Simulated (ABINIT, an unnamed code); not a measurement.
# RbBH4 (F-43m): G0W0 with ABINIT, start to end, part 3 of 3

Wanted: ground state, empty states, screening and self-energy for RbBH4 (F-43m).

ABINIT 10.8.3.22 (patched build); PBEsol and many-body steps on it, plane waves. Known limits of the many-body steps: not at the basis limit; no spin-orbit coupling; coarse k mesh.

So far. Step 4 (Empty states on the mesh, 2×2×2 mesh, 155 bands): On this mesh the gap is 5.909 eV. Step 5 (Screening, 2×2×2 mesh, 141 bands, screening to 176.9 eV): Local fields lower ε∞ by 13 %. On a Γ-centred mesh this coarse the value itself is usually too large, while a short band sum pulls it down.

### Step 6. Self-energy, 2×2×2 mesh, 141 bands, screening to 176.9 eV

The self-energy is evaluated for the states that the input lists, and the levels follow from it, in one-shot runs by the linearised quasiparticle equation.

This step: G0W0 on PBEsol, plane waves, norm-conserving pseudopotentials.

The input, run.abi:

```
acell 3*1.0 Angstrom
rprim 
  -0.000000000000 3.453240220000 3.453240220000
  3.453240220000 -0.000000000000 3.453240220000
  3.453240220000 3.453240220000 -0.000000000000
ntypat 3
znucl 37 5 1
natom 6
typat 1 2 3 3 3 3
xred 
  0.000000000000 0.000000000000 0.000000000000
  0.500000000000 0.500000000000 0.500000000000
  0.602415200000 0.602415200000 0.602415200000
  0.192754400000 0.602415200000 0.602415200000
  0.602415200000 0.602415200000 0.192754400000
  0.602415200000 0.192754400000 0.602415200000
pp_dirpath "pseudos"
pseudos "Rb.upf, B.upf, H.upf"
ecut 34
ngkpt 2 2 2
nshiftk 1
shiftk 0 0 0
kptopt 1
chksymbreak 0
istwfk *1
occopt 1
irdwfk 1
optdriver 4
nband 141
gwcalctyp 0
ecutsigx 34
symsigma 1
nkptgw 2
kptgw 
  0.0000000000 0.0000000000 0.0000000000
  0.5000000000 0.5000000000 0.0000000000
bdgw 
  6 12
  7 10
ecuteps 6.5
irdscr 1
ppmodel 1
indata_prefix "in"
outdata_prefix "out"
tmpdata_prefix "tmp"
```

The run is started by

```console
$ abinit run.abi > log
```

Numbers of over 12 decimals in the logs are rounded to 6 here.

Log:

```text
.Version 10.8.3.22 of ABINIT. v10.8.2 released Aug 2026.

 Symmetries : space group F-4 3 m (#216); Bravais cF (face-center cubic)
[... echo of the input left out ...]
== DATASET  1 ==================================================================
-   mpi_nproc: 1, omp_nthreads: -1 (-1 if OMP is not activated)

--- !DatasetInfo
iteration_state: {dtset: 1, }
dimensions: {natom: 6, nkpt: 3, mband: 141, nsppol: 1, nspinor: 1, nspden: 1, mpw: 5290, }
cutoff_energies: {ecut:  34.0, pawecutdg:  -1.0, }
electrons: {nelect:   1.60000000E+01, charge:   0.00000000E+00, occopt:   1.00000000E+00, tsmear:   1.00000000E-02, }

 SIGMA: Calculation of the GW corrections

 Based on a program developped by R.W. Godby, V. Olevano, G. Onida, and L. Reining.
 Incorporated in ABINIT by V. Olevano, G.-M. Rignanese, and M. Torrent.
.Using double precision arithmetic ; gwpc =  8

[... cell and pseudopotentials left out ...]
--------------------------------------------------------------------------------

 ==== K-mesh for the wavefunctions ====
 Number of points in the irreducible wedge :     3
[... list of points left out ...]
 Together with 24 symmetry operations and time-reversal symmetry
 yields     8 points in the full Brillouin Zone.

 ==== Q-mesh for screening function ====
 Number of points in the irreducible wedge :     3
[... list of points left out ...]
 Together with 24 symmetry operations and time-reversal symmetry
 yields     8 points in the full Brillouin Zone.

 vcoul_init : cutoff-mode = AUXILIARY_FUNCTION
 q-points for optical limit:   1
     1)      0.000010    0.000020    0.000030
 setmesh: FFT mesh size selected  =    50x   50x   50
          total number of points  =       125000

 Number of electrons calculated from density =   16.0000; Expected =   16.0000
 average of density, n =  0.028788
 r_s =    2.0241
 omega_plasma =   16.3667 [eV]

 === KS Band Gaps ===
  >>>> For spin  1
   Minimum direct gap =   6.0181 [eV], located at k-point      :   0.5000  0.5000  0.0000
   Fundamental gap    =   5.9086 [eV], Top of valence bands at :   0.0000  0.0000  0.0000
                                       Bottom of conduction at :   0.5000  0.5000  0.0000
 SIGMA fundamental parameters:
 PLASMON POLE MODEL  1
 number of plane-waves for SigmaX                 5209
 number of plane-waves for SigmaC and W            459
 number of plane-waves for wavefunctions          5209
 number of bands                                   141
 number of independent spin polarizations            1
 number of spinorial components                      1
 number of k-points in IBZ                           3
 number of q-points in IBZ                           3
 number of symmetry operations                      24
 number of k-points in BZ                            8
 number of q-points in BZ                            8
 number of frequencies for dSigma/dE                 9
 frequency step for dSigma/dE [eV]                0.25
 number of omega for Sigma on real axis              0
 max omega for Sigma on real axis  [eV]           0.00
 zcut for avoiding poles [eV]                     0.10

 EPSILON^-1 parameters (SCR file):
 dimension of the eps^-1 matrix on file            459
 dimension of the eps^-1 matrix used               459
 number of plane-waves for wavefunctions          5209
 number of bands                                   141
 number of q-points in IBZ                           3
 number of frequencies                               2
 number of real frequencies                          1
 number of imag frequencies                          1

 matrix elements of self-energy operator (all in [eV])

 Perturbative Calculation

--- !SelfEnergy_ee
iteration_state: {dtset: 1, }
kpoint     : [   0.000,    0.000,    0.000, ]
spin       : 1
KS_gap     :    6.167
QP_gap     :    9.051
Delta_QP_KS:    2.884
data: !SigmaeeData |
     Band     E0 <VxcDFT>   SigX SigC(E0)      Z dSigC/dE  Sig(E)    E-E0       E
        6  -2.776 -12.269 -16.117   1.773   0.819  -0.221 -13.968  -1.699  -4.474
        7  -2.776 -12.269 -16.117   1.773   0.819  -0.221 -13.968  -1.699  -4.474
        8  -2.776 -12.269 -16.117   1.773   0.819  -0.221 -13.968  -1.699  -4.474
        9   3.392  -7.687  -3.475  -2.836   0.861  -0.161  -6.502   1.185   4.577
       10   4.738  -7.771  -3.324  -2.768   0.868  -0.152  -6.314   1.457   6.195
       11   4.738  -7.771  -3.324  -2.768   0.868  -0.152  -6.314   1.457   6.195
       12   4.738  -7.771  -3.324  -2.768   0.868  -0.152  -6.314   1.457   6.195

--- !SelfEnergy_ee
iteration_state: {dtset: 1, }
kpoint     : [   0.500,    0.500,    0.000, ]
spin       : 1
KS_gap     :    6.018
QP_gap     :    8.853
Delta_QP_KS:    2.835
data: !SigmaeeData |
     Band     E0 <VxcDFT>   SigX SigC(E0)      Z dSigC/dE  Sig(E)    E-E0       E
        7  -2.885 -12.215 -16.036   1.754   0.820  -0.220 -13.910  -1.695  -4.580
        8  -2.885 -12.215 -16.036   1.754   0.820  -0.220 -13.910  -1.695  -4.580
        9   3.133  -6.780  -2.852  -2.623   0.873  -0.145  -5.640   1.140   4.273
       10   5.481  -7.575  -3.010  -3.011   0.865  -0.156  -6.231   1.345   6.825

== END DATASET(S) ==============================================================
================================================================================

 -outvars: echo values of variables after computation  --------
           etotal      0.0000000000E+00
            nband         141
             nkpt           3
          spgroup         216
 [... the other variables as echoed above ...]

 Calculation completed.
```

Numbers from this step:

- G0W0 gap on the points computed: 8.747 eV
- starting gap on the mesh: 5.909 eV
- k of the valence top: 0, 0, 0
- k of the conduction bottom: 0.5, 0.5, 0
- Z at the valence top: 0.819
- Z at the conduction bottom: 0.873
- least direct G0W0 gap on the computed points: 8.853 eV

The gap on the mesh goes from 5.91 eV to 8.75 eV, a correction of +2.84 eV.

Limits: finite bands, cutoff and mesh; no spin-orbit coupling; coarse k mesh. v1 is the top filled band, c1 the lowest empty one. The levels before and after the correction (eV, zero at the valence-band top of each column):

```csv
,conduction bottom,valence top
Kohn-Sham,5.91,0.00
G0W0,8.75,0.00
```

```csv
,level,energy (eV)
Kohn-Sham,Γ v3-v1,0.000
Kohn-Sham,Γ c1,6.167
Kohn-Sham,Γ c2-c4,7.514
Kohn-Sham,(0.5 0.5 0) v2-v1,-0.110
Kohn-Sham,(0.5 0.5 0) c1,5.909
Kohn-Sham,(0.5 0.5 0) c2,8.256
G0W0,Γ v3-v1,0.000
G0W0,Γ c1,9.051
G0W0,Γ c2-c4,10.669
G0W0,(0.5 0.5 0) v2-v1,-0.106
G0W0,(0.5 0.5 0) c1,8.747
G0W0,(0.5 0.5 0) c2,11.299
```

### Step 8. Results

```
PBEsol gap           : 5.91 eV, indirect
G0W0 gap on the mesh : 8.75 eV
GW settings          : 2×2×2 mesh, 141 bands, screening to 176.9 eV, Godby-Needs plasmon pole
known limits         : not at the basis limit; no spin-orbit coupling; coarse k mesh
```

What this shows: G0W0 moves the gap on the mesh from 5.91 eV to 8.75 eV (+2.84 eV), with Z of 0.82 and 0.87 at the edges. Local fields lower the RPA ε∞ on this mesh from 2.69 to 2.33; a Γ-centred mesh this coarse tends to raise both, most where the direct gap is narrow, while a short band sum lowers them. Only 2 of the mesh's irreducible points were corrected, so a valley elsewhere could overtake. Bands and cutoff are finite, so the gap is not at the basis limit. The miss can reach some tenths of an eV and take either sign; the mesh is an error of its own. In the G0W0 run levels were corrected at 2 k points alone, so a gap called «on the mesh» is the least over those, and an edge elsewhere would be missed. The 2×2×2 mesh is coarse for this cell, which bears on the long-range parts of exchange and screening. The many-body steps are scalar-relativistic: spin-orbit coupling is not in them.

[Paths, hosts, dates, memory and timing lines, banners, echoed tables and standing remarks are left out of the program output.]

[Logs are printed without paths, hosts, clocks, repeated set-up lines and the standing remarks that a program may print on its own settings, such as how far it seeks lower states.]

[Runs of the session that timed out or met a known fault of the program may be left out.]

[Hosts, paths, dates, database ids (printed as entryN), source tags and the programs' standing remarks are cut or masked in the printed files.]

[G0W0 gaps are taken among the corrected bands and points alone; a level outside them can change the order at an edge.]

[Where the unnamed code stands beside ABINIT at settings called matched, ABINIT's density can come from a denser mesh and the files from another edition; pairs whose starting gaps differed by over 0.03 eV were left out, so agreement reads better than it is.]
